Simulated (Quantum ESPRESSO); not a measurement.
# Bands by layer and vacuum level of the (100) face of bcc Rb (6-atom slab), part 3 of 5

Aim: the bands that angle-resolved photoemission would see on the (100) face of bcc Rb (6-atom slab), and the vacuum level.

Quantum ESPRESSO 7.5; DFT, PBEsol, plane waves, ultrasoft GBRV pseudopotentials, scalar-relativistic.

So far: Set-up; Relaxation; Self-consistent run; Planar potential and vacuum level.

## Step 5: Projected DOS and spectra

projwfc.x splits the states by atom and shell, which the spectra need, since each shell has its own cross section.

The input, projwfc.in:

```
&projwfc
  prefix = 'pes'
  outdir = './tmp'
  filpdos = 'pes'
  ngauss = 0
  degauss = 0.01102
  DeltaE = 0.05
  Emin = -29.74
  Emax = 12.26
/
```

On the command line:

```sh
> OMP_NUM_THREADS=1 mpirun -n 4 projwfc.x -in projwfc.in > projwfc.out
```

What it wrote:

```text
[banner, memory and clock lines left out]
Program PROJWFC v.7.5 starts

          URL

     ./tmp/pes.save/

     IMPORTANT: XC functional enforced from input :
     Exchange-correlation= PBESOL
                           (   1   4  10   8   0   0   0)
     Any further DFT definition will be discarded
     Please, verify this is what you really want

     negative rho (up, down):  3.963E-01 0.000E+00

     Gaussian broadening (read from input): ngauss,degauss=   0    0.011020

     Calling projwave ....
     one sub-group per band group will be used

     linear algebra parallelized on   4 procs

  Problem Sizes
  natomwfc =           60
  nx       =           30
  nbnd     =           55
  nkstot   =           15
  npwx     =         6826
  nkb      =          108

     Atomic states used for projection
     (read from pseudopotential files):

     state #   1: atom   1 (Rb ), wfc  1 (l=0 m= 1)
     state #   2: atom   1 (Rb ), wfc  2 (l=1 m= 1)
     state #   3: atom   1 (Rb ), wfc  2 (l=1 m= 2)
     state #   4: atom   1 (Rb ), wfc  2 (l=1 m= 3)
     state #   5: atom   1 (Rb ), wfc  3 (l=0 m= 1)
     state #   6: atom   1 (Rb ), wfc  4 (l=2 m= 1)
     state #   7: atom   1 (Rb ), wfc  4 (l=2 m= 2)
     state #   8: atom   1 (Rb ), wfc  4 (l=2 m= 3)
     state #   9: atom   1 (Rb ), wfc  4 (l=2 m= 4)
     state #  10: atom   1 (Rb ), wfc  4 (l=2 m= 5)
     state #  11: atom   2 (Rb ), wfc  1 (l=0 m= 1)
     state #  12: atom   2 (Rb ), wfc  2 (l=1 m= 1)
     state #  13: atom   2 (Rb ), wfc  2 (l=1 m= 2)
     state #  14: atom   2 (Rb ), wfc  2 (l=1 m= 3)
     state #  15: atom   2 (Rb ), wfc  3 (l=0 m= 1)
     state #  16: atom   2 (Rb ), wfc  4 (l=2 m= 1)
[...]
state #  53: atom   6 (Rb ), wfc  2 (l=1 m= 2)
     state #  54: atom   6 (Rb ), wfc  2 (l=1 m= 3)
     state #  55: atom   6 (Rb ), wfc  3 (l=0 m= 1)
     state #  56: atom   6 (Rb ), wfc  4 (l=2 m= 1)
     state #  57: atom   6 (Rb ), wfc  4 (l=2 m= 2)
     state #  58: atom   6 (Rb ), wfc  4 (l=2 m= 3)
     state #  59: atom   6 (Rb ), wfc  4 (l=2 m= 4)
     state #  60: atom   6 (Rb ), wfc  4 (l=2 m= 5)

 k =   0.0000000000  0.0000000000  0.0000000000
==== e(   1) =   -28.89329 eV ====
     psi = 0.497*[#   1]+0.497*[#  51]+0.002*[#  15]+0.002*[#  45]
    |psi|^2 = 1.000
==== e(   2) =   -28.89328 eV ====
     psi = 0.497*[#   1]+0.497*[#  51]+0.002*[#  15]+0.002*[#  45]
    |psi|^2 = 1.000
==== e(   3) =   -28.60390 eV ====
     psi = 0.491*[#  21]+0.491*[#  31]+0.004*[#  11]+0.004*[#  41]+0.002*[#  15]
          +0.002*[#  25]+0.002*[#  35]+0.002*[#  45]
    |psi|^2 = 1.000
==== e(   4) =   -28.59949 eV ====
     psi = 0.488*[#  21]+0.488*[#  31]+0.006*[#  11]+0.006*[#  41]+0.003*[#  15]
          +0.003*[#  25]+0.003*[#  35]+0.003*[#  45]
    |psi|^2 = 1.000
==== e(   5) =   -28.57951 eV ====
     psi = 0.491*[#  11]+0.491*[#  41]+0.004*[#  21]+0.004*[#  31]+0.002*[#   5]
          +0.002*[#  55]+0.002*[#  25]+0.002*[#  35]
    |psi|^2 = 1.000
==== e(   6) =   -28.57949 eV ====
     psi = 0.488*[#  11]+0.488*[#  41]+0.005*[#  21]+0.005*[#  31]+0.003*[#  25]
          +0.003*[#  35]+0.002*[#   5]+0.002*[#  55]
    |psi|^2 = 1.000
==== e(   7) =   -12.99317 eV ====
     psi = 0.495*[#   2]+0.495*[#  52]+0.002*[#  12]+0.002*[#  15]+0.002*[#  42]
          +0.002*[#  45]+0.001*[#  16]+0.001*[#  46]
    |psi|^2 = 1.000
==== e(   8) =   -12.99315 eV ====
     psi = 0.495*[#   2]+0.495*[#  52]+0.002*[#  15]+0.002*[#  45]+0.002*[#  12]
          +0.002*[#  42]
    |psi|^2 = 1.000
==== e(   9) =   -12.96038 eV ====
     psi = 0.248*[#   3]+0.248*[#   4]+0.248*[#  53]+0.248*[#  54]+0.001*[#  17]
          +0.001*[#  18]+0.001*[#  47]+0.001*[#  48]+0.001*[#  13]+0.001*[#  14]
          +0.001*[#  43]+0.001*[#  44]
    |psi|^2 = 1.000
==== e(  10) =   -12.96038 eV ====
     psi = 0.248*[#   3]+0.248*[#   4]+0.248*[#  53]+0.248*[#  54]+0.001*[#  17]
          +0.001*[#  18]+0.001*[#  47]+0.001*[#  48]+0.001*[#  13]+0.001*[#  14]
          +0.001*[#  43]+0.001*[#  44]
    |psi|^2 = 1.000
==== e(  11) =   -12.96037 eV ====
     psi = 0.248*[#   3]+0.248*[#   4]+0.248*[#  53]+0.248*[#  54]+0.001*[#  17]
          +0.001*[#  18]+0.001*[#  47]+0.001*[#  48]+0.001*[#  13]+0.001*[#  14]
          +0.001*[#  43]+0.001*[#  44]
    |psi|^2 = 1.000
==== e(  12) =   -12.96037 eV ====
     psi = 0.248*[#   3]+0.248*[#   4]+0.248*[#  53]+0.248*[#  54]+0.001*[#  17]
          +0.001*[#  18]+0.001*[#  47]+0.001*[#  48]+0.001*[#  13]+0.001*[#  14]
          +0.001*[#  43]+0.001*[#  44]
    |psi|^2 = 1.000
==== e(  13) =   -12.71883 eV ====
     psi = 0.442*[#  22]+0.442*[#  32]+0.052*[#  12]+0.052*[#  42]+0.002*[#  16]
          +0.002*[#  46]+0.001*[#  15]+0.001*[#  45]
    |psi|^2 = 1.000
==== e(  14) =   -12.71231 eV ====
     psi = 0.215*[#  23]+0.215*[#  24]+0.215*[#  33]+0.215*[#  34]+0.032*[#  13]
          +0.032*[#  14]+0.032*[#  43]+0.032*[#  44]+0.001*[#  17]+0.001*[#  18]
          +0.001*[#  47]+0.001*[#  48]
    |psi|^2 = 1.000
==== e(  15) =   -12.71231 eV ====
     psi = 0.215*[#  23]+0.215*[#  24]+0.215*[#  33]+0.215*[#  34]+0.032*[#  13]
          +0.032*[#  14]+0.032*[#  43]+0.032*[#  44]+0.001*[#  17]+0.001*[#  18]
          +0.001*[#  47]+0.001*[#  48]
    |psi|^2 = 1.000
==== e(  16) =   -12.69885 eV ====
     psi = 0.249*[#  22]+0.249*[#  32]+0.241*[#  12]+0.241*[#  42]+0.003*[#  26]
          +0.003*[#  36]+0.003*[#  25]+0.003*[#  35]+0.002*[#   6]+0.002*[#  56]

    |psi|^2 = 1.000
[...]
psi = 0.137*[#  23]+0.137*[#  24]+0.137*[#  33]+0.137*[#  34]+0.109*[#  13]
          +0.109*[#  14]+0.109*[#  43]+0.109*[#  44]+0.003*[#  27]+0.003*[#  28]
          +0.003*[#  37]+0.003*[#  38]
[...]
psi = 0.137*[#  23]+0.137*[#  24]+0.137*[#  33]+0.137*[#  34]+0.109*[#  13]
          +0.109*[#  14]+0.109*[#  43]+0.109*[#  44]+0.003*[#  27]+0.003*[#  28]
          +0.003*[#  37]+0.003*[#  38]
[...]
+0.003*[#  35]+0.002*[#   2]+0.002*[#  52]+0.002*[#   5]+0.002*[#  55]

[...]
+0.032*[#  24]+0.032*[#  33]+0.032*[#  34]+0.002*[#  27]+0.002*[#  28]
          +0.002*[#  37]+0.002*[#  38]
[...]
+0.032*[#  24]+0.032*[#  33]+0.032*[#  34]+0.002*[#  27]+0.002*[#  28]
          +0.002*[#  37]+0.002*[#  38]
[...]
+0.001*[#  52]
[...]
+0.111*[#  24]+0.111*[#  33]+0.111*[#  34]
[...]
+0.111*[#  24]+0.111*[#  33]+0.111*[#  34]
[...]
+0.060*[#  55]+0.003*[#  21]+0.003*[#  31]+0.002*[#  11]+0.002*[#  41]

[...]
+0.002*[#  34]
[...]
+0.026*[#  18]+0.026*[#  47]+0.026*[#  48]
[...]
+0.026*[#  18]+0.026*[#  47]+0.026*[#  48]
[...]
+0.011*[#  26]+0.011*[#  36]
[...]
+0.012*[#  37]+0.012*[#  38]
[...]
+0.012*[#  37]+0.012*[#  38]
[...]
+0.051*[#  39]
[...]
+0.004*[#  57]+0.004*[#  58]
[...]
+0.004*[#  57]+0.004*[#  58]
[...]
+0.002*[#  21]+0.002*[#  31]+0.002*[#  15]+0.002*[#  45]
[...]
+0.057*[#  60]
[...]
k =   0.0000000000  0.1250000000  0.0000000000
[...]
psi = 0.496*[#   1]+0.496*[#  51]+0.002*[#  15]+0.002*[#  45]
[...]
psi = 0.496*[#   1]+0.496*[#  51]+0.002*[#  15]+0.002*[#  45]
[...]
+0.002*[#  45]+0.002*[#  25]+0.002*[#  35]
[...]
+0.003*[#  35]+0.002*[#  15]+0.002*[#  45]
[...]
+0.002*[#  55]+0.002*[#  25]+0.002*[#  35]
[...]
+0.003*[#  35]+0.002*[#   5]+0.002*[#  55]
[...]
+0.002*[#  45]+0.001*[#  16]+0.001*[#  46]
[...]
psi = 0.247*[#   3]+0.247*[#   4]+0.247*[#  53]+0.247*[#  54]
[...]
psi = 0.247*[#   3]+0.247*[#   4]+0.247*[#  53]+0.247*[#  54]
[...]
+0.012*[#  33]+0.012*[#  34]+0.003*[#  16]+0.003*[#  46]
[...]
+0.011*[#  43]+0.011*[#  44]+0.002*[#  26]+0.002*[#  36]
[...]
+0.011*[#  33]+0.011*[#  34]+0.002*[#  25]+0.002*[#  35]
[...]
+0.001*[#  27]+0.001*[#  28]+0.001*[#  37]+0.001*[#  38]
[...]
+0.002*[#  37]+0.002*[#  38]+0.002*[#   2]+0.002*[#  52]
[...]
+0.002*[#  12]+0.002*[#  42]+0.001*[#   2]+0.001*[#  52]
[...]
+0.002*[#  47]+0.002*[#  48]+0.002*[#  16]+0.002*[#  46]
[...]
+0.003*[#  15]+0.003*[#  45]+0.002*[#  26]+0.002*[#  36]
[...]
+0.008*[#  15]+0.008*[#  45]+0.005*[#   9]+0.005*[#  59]
[...]
+0.012*[#   5]+0.012*[#  55]+0.005*[#  15]+0.005*[#  45]
[...]
+0.019*[#  27]+0.019*[#  28]+0.019*[#  37]+0.019*[#  38]
[...]
k =   0.0000000000  0.2500000000  0.0000000000
[...]
+0.001*[#  37]+0.001*[#  38]+0.001*[#  47]+0.001*[#  48]
[...]
psi = 0.494*[#   2]+0.494*[#  52]+0.001*[#  15]+0.001*[#  45]
[...]
psi = 0.494*[#   2]+0.494*[#  52]+0.001*[#  15]+0.001*[#  45]
[...]
+0.002*[#  15]+0.002*[#  29]+0.002*[#  39]+0.002*[#  45]
[...]
+0.003*[#  16]+0.003*[#  46]+0.001*[#  25]+0.001*[#  35]
[...]
k =   0.0000000000  0.3750000000  0.0000000000
[...]
k =   0.0000000000 -0.5000000000  0.0000000000
[...]
+0.002*[#   6]+0.002*[#  56]+0.002*[#  19]+0.002*[#  49]
[...]
+0.003*[#  57]+0.003*[#  58]+0.002*[#  15]+0.002*[#  45]
[...]
+0.003*[#  57]+0.003*[#  58]+0.002*[#  15]+0.002*[#  45]
[...]
+0.002*[#  46]
[...]
k =   0.1250000000  0.1250000000  0.0000000000
[...]
psi = 0.496*[#   1]+0.496*[#  51]+0.002*[#  15]+0.002*[#  45]
[...]
psi = 0.496*[#   1]+0.496*[#  51]+0.002*[#  15]+0.002*[#  45]
[...]
psi = 0.494*[#   2]+0.494*[#  52]+0.001
[... cut ...]
*[#  26]+0.006*[#  36]+0.004*[#  15]+0.004*[#  45]+0.001*[#  16]
[...]
+0.001*[#  41]
[...]
+0.001*[#  32]+0.001*[#  42]+0.001*[#  59]
[...]
+0.001*[#  55]
[...]
+0.004*[#  20]+0.004*[#  50]+0.002*[#   9]+0.002*[#  59]
[...]
+0.002*[#  19]+0.002*[#  49]+0.001*[#  15]+0.001*[#  45]
[...]
+0.001*[#  41]
[...]
+0.001*[#   7]+0.001*[#   8]+0.001*[#  57]+0.001*[#  58]
[...]
+0.002*[#  48]+0.001*[#   9]+0.001*[#  59]
[...]
k =   0.2500000000 -0.5000000000  0.0000000000
[...]
+0.002*[#  18]+0.002*[#  47]+0.002*[#  48]
[...]
+0.002*[#  18]+0.002*[#  47]+0.002*[#  48]
[...]
+0.001*[#  35]
[...]
+0.001*[#  35]
[...]
+0.001*[#  45]
[...]
+0.001*[#  45]
[...]
psi = 0.492*[#   2]+0.492*[#  52]+0.003*[#  20]+0.003*[#  50]
[...]
psi = 0.492*[#   2]+0.492*[#  52]+0.003*[#  20]+0.003*[#  50]
[...]
+0.001*[#  15]+0.001*[#  45]
[...]
+0.001*[#  15]+0.001*[#  45]
[...]
+0.001*[#  47]+0.001*[#  48]
[...]
+0.001*[#  47]+0.001*[#  48]
[...]
+0.001*[#  39]+0.001*[#  45]+0.001*[#  47]
[...]
+0.001*[#  39]+0.001*[#  45]+0.001*[#  47]
[...]
+0.001*[#  48]+0.001*[#  52]
[...]
+0.001*[#  48]+0.001*[#  52]
[...]
+0.003*[#  38]+0.002*[#  20]+0.002*[#  50]
[...]
+0.003*[#  38]+0.002*[#  20]+0.002*[#  50]
[...]
psi = 0.283*[#  12]+0.283*[#  42]+0.101*[#  13]+0.101*[#  14]+0.101*[#  43]
[...]
|psi|^2 = 1.000
==== e(  21) =   -12.65673 eV ====
     psi = 0.155*[#  13]+0.155*[#  14]+0.155*[#  43]+0.155*[#  44]+0.105*[#  22]
[...]
+0.002*[#  12]+0.002*[#  42]
    |psi|^2 = 1.000
==== e(  22) =   -12.65673 eV ====
     psi = 0.155*[#  13]+0.155*[#  14]+0.155*[#  43]+0.155*[#  44]+0.105*[#  22]
[...]
+0.002*[#  12]+0.002*[#  42]
    |psi|^2 = 1.000
==== e(  23) =   -12.65121 eV ====
     psi = 0.103*[#  23]+0.103*[#  24]+0.103*[#  33]+0.103*[#  34]+0.102*[#  12]
[...]
+0.019*[#  22]+0.019*[#  32]+0.001*[#  10]+0.001*[#  60]
    |psi|^2 = 1.000
==== e(  24) =   -12.65121 eV ====
     psi = 0.103*[#  23]+0.103*[#  24]+0.103*[#  33]+0.103*[#  34]+0.102*[#  12]
[...]
+0.019*[#  22]+0.019*[#  32]+0.001*[#  10]+0.001*[#  60]
    |psi|^2 = 1.000
==== e(  25) =     0.01582 eV ====
     psi = 0.162*[#  25]+0.162*[#  35]+0.099*[#  15]+0.099*[#  45]+0.039*[#   5]
[...]
|psi|^2 = 0.952
==== e(  26) =     0.01582 eV ====
     psi = 0.162*[#  25]+0.162*[#  35]+0.099*[#  15]+0.099*[#  45]+0.039*[#   5]
[...]
+0.002*[#  34]+0.001*[#  13]+0.001*[#  14]+0.001*[#  43]+0.001*[#  44]

    |psi|^2 = 0.952
==== e(  27) =     0.30888 eV ====
     psi = 0.132*[#  15]+0.132*[#  45]+0.090*[#   5]+0.090*[#  55]+0.036*[#  20]
          +0.036*[#  50]+0.034*[#  19]+0.034*[#  49]+0.029*[#  27]+0.029*[#  28]
          +0.029*[#  37]+0.029*[#  38]+0.022*[#   9]+0.022*[#  59]+0.021*[#  10]
          +0.021*[#  60]+0.018*[#  25]+0.018*[#  35]+0.008*[#  30]+0.008*[#  40]
          +0.007*[#  16]+0.007*[#  46]+0.006*[#   7]+0.006*[#   8]+0.006*[#  57]
          +0.006*[#  58]+0.006*[#   6]+0.006*[#  56]+0.004*[#  29]+0.004*[#  39]
          +0.003*[#  17]+0.003*[#  18]+0.003*[#  47]+0.003*[#  48]+0.002*[#  13]
          +0.002*[#  14]+0.002*[#  43]+0.002*[#  44]+0.001*[#  26]+0.001*[#  36]

    |psi|^2 = 0.928
==== e(  28) =     0.30888 eV ====
     psi = 0.132*[#  15]+0.132*[#  45]+0.090*[#   5]+0.090*[#
```

It took 2.1 s on 4 MPI ranks of Arm Neoverse V2, shared host.

Numbers from this step:

| Quantity | Value |
| --- | --- |
| zero of energy | Fermi level |
| share of occupied states in no projected shell | 0.0036 of the occupied states in the window |
| DOS at the Fermi level | 5.498 states/eV/cell |

The DOS has structure finer than the step of the table below, so its rows give means over 2 eV, whole bins alone (the curve runs from -29.6 to 3.72 eV). Peaks (eV: height): total -28.9: 28.8, -13.0: 83.2, 2.8: 17.9; Rb 4p -13.0: 82.0; Rb 5s -0.8: 3.20, -0.3: 3.60, 2.8: 1.08; Rb 4d 1.9: 11.1, 2.8: 13.5; Rb 5p* 0.9: 2.51.

* holds the states left over by the projection beside any projected weight of its own. DOS against E, zero at the Fermi level; means over each step; values in states/eV/cell:

```
E (eV)  total  Rb 4p   Rb 5s   Rb 4d  Rb 5p*  Rb 4s
   -28   3.74      0  0.0151  0.0696       0   3.66
   -26      0      0       0       0       0      0
   -24      0      0       0       0       0      0
   -22      0      0       0       0       0      0
   -20      0      0       0       0       0      0
   -18      0      0       0       0       0      0
   -16      0      0       0       0       0      0
   -14   9.83   9.71  0.0179  0.0963       0      0
   -12   8.17   8.06  0.0155  0.0932       0      0
   -10      0      0       0       0       0      0
    -8      0      0       0       0       0      0
    -6      0      0       0       0       0      0
    -4      0      0       0       0       0      0
    -2  0.889      0   0.838  0.0376  0.0133      0
     0   5.79      0    2.50    2.66   0.627      0
     2   13.6      0   0.660    10.8    2.18      0
```

Sums over each group's atoms; a table of it gives point samples, which can step over narrow peaks. Table of DOS of the group by E, zero at the Fermi level; 7 of 16 lines; values in states/eV:

| E (eV) | other layers: Rb 4p | layer 2: Rb 4p | layer 3: Rb 4p | other layers: Rb 5s | other layers: Rb 4d | layer 1: Rb 5s | layer 2: Rb 5s |
| --- | --- | --- | --- | --- | --- | --- | --- |
| -4 | 0 | 0 | 0 | 0 | 0 | 0 | 0 |
| -2 | 0 | 0 | 0 | 0.174 | 6.0e-4 | 0.0212 | 0.0604 |
| 0 | 0 | 0 | 0 | 1.48 | 1.10 | 0.661 | 0.392 |
| 2 | 0 | 0 | 0 | 0.285 | 4.82 | 0.173 | 0.0687 |

This run's widths, added to any smearing of the DOS itself: Gaussian 0.3 eV, Lorentzian 0.1 eV plus 0.05 an eV of depth. The intensity by binding energy, zero at the Fermi level; values in % of the maximum within 13 eV:

```csv
binding energy (eV),21.2 eV,100 eV,250 eV,1486.7 eV,5950 eV
-1,1.07,0.236,0.132,0.122,0.164
0,64.2,3.14,0.956,0.661,1.32
1,39.9,4.48,1.18,0.936,2.04
2,4.68,0.910,0.341,0.308,0.536
3,0.474,0.330,0.221,0.211,0.259
4,0.209,0.352,0.258,0.249,0.292
5,0.120,0.411,0.316,0.307,0.351
6,0.0781,0.503,0.403,0.393,0.439
7,0.0550,0.644,0.536,0.524,0.574
8,0.0408,0.874,0.755,0.740,0.794
9,0.0316,1.28,1.15,1.13,1.19
10,0.0251,2.14,1.99,1.97,2.03
11,0.0205,4.49,4.33,4.32,4.38
12,-,15.9,16.0,16.1,16.2
13,-,102,101,101,101
14,-,22.2,20.5,19.5,19.4
15,-,5.45,4.97,4.79,4.88
16,-,2.59,2.23,2.15,2.28
17,-,1.68,1.31,1.26,1.42
18,-,1.32,0.909,0.868,1.06
19,-,1.19,0.712,0.673,0.911
20,-,1.20,0.619,0.578,0.873
21,-,1.33,0.593,0.545,0.920
22,-,1.58,0.625,0.566,1.05
23,-,2.01,0.723,0.646,1.31
24,-,2.76,0.925,0.818,1.77
25,-,4.16,1.33,1.16,2.65
26,-,7.12,2.20,1.92,4.53
27,-,14.9,4.55,3.97,9.54
28,-,43.5,13.2,11.6,28.2
29,-,102,30.2,26.0,63.1
```

Maxima picked by a test of local sharpness, so broad peaks and shoulders can be missing; peaks within 0.45 eV of a curve's cut are left out. Valence peaks, by row:

| photon energy (eV) | binding energy (eV) | height (% of the maximum within 13 eV) | main shell | its share (%) |
| --- | --- | --- | --- | --- |
| 21.2 | 0.2557 | 100 | Rb 4d | 68.69 |
| 100 | 29.01 | 102.7 | Rb 4s | 99.89 |
| 100 | 13.11 | 104.4 | Rb 4p | 99.63 |
| 100 | 0.3057 | 5.657 | Rb 5s | 91.61 |
| 250 | 28.96 | 30.32 | Rb 4s | 99.68 |
| 250 | 13.06 | 102.7 | Rb 4p | 99.85 |
| 1487 | 28.96 | 26.14 | Rb 4s | 99.69 |
| 1487 | 13.01 | 101.5 | Rb 4p | 99.91 |
| 5950 | 28.96 | 63.43 | Rb 4s | 99.87 |
| 5950 | 13.01 | 101.4 | Rb 4p | 99.81 |

Sums over each group's atoms; left-over states aren't shared out by site. Site centres, by row:

```
       group  element  shell  occupied states  centre of occupied part (eV)  centre up to the window's top (eV)
     layer 1       Rb     4s            1.975                        -29.16                              -29.16
     layer 1       Rb     5s           0.8261                       -0.9153                              0.2784
     layer 1       Rb     4p            5.943                        -13.24                              -13.24
     layer 1       Rb     4d           0.1816                          -6.4                               2.059
     layer 2       Rb     4s            1.954                        -28.84                              -28.84
     layer 2       Rb     5s           0.8004                        -1.362                             -0.1588
     layer 2       Rb     4p            5.915                        -12.93                              -12.93
     layer 2       Rb     4d           0.3023                        -7.102                               1.536
     layer 3       Rb     4s            1.953                        -28.86                              -28.86
     layer 3       Rb     5s           0.7919                        -1.369                             -0.1566
     layer 3       Rb     4p            5.916                        -12.96                              -12.96
     layer 3       Rb     4d           0.3268                        -6.654                               1.499
other layers       Rb     4s            5.883                        -28.95                              -28.95
other layers       Rb     5s            2.418                        -1.212                             0.01013
other layers       Rb     4p            17.77                        -13.04                              -13.04
other layers       Rb     4d           0.8108                        -6.764                               1.723
```

[end of part 3 of 5]

[Logs are printed without paths, hosts, clocks, repeated set-up lines and the standing remarks that a program may print on its own settings, such as how far it seeks lower states.]

[Hosts, paths, dates, database ids (printed as entryN), source tags and the programs' standing remarks are cut or masked in the printed files.]

[Maps of the electrostatic potential energy from the unnamed code leave out the sawtooth potential of an applied field or a dipole correction, so their vacuum need not be flat; work functions include it.]
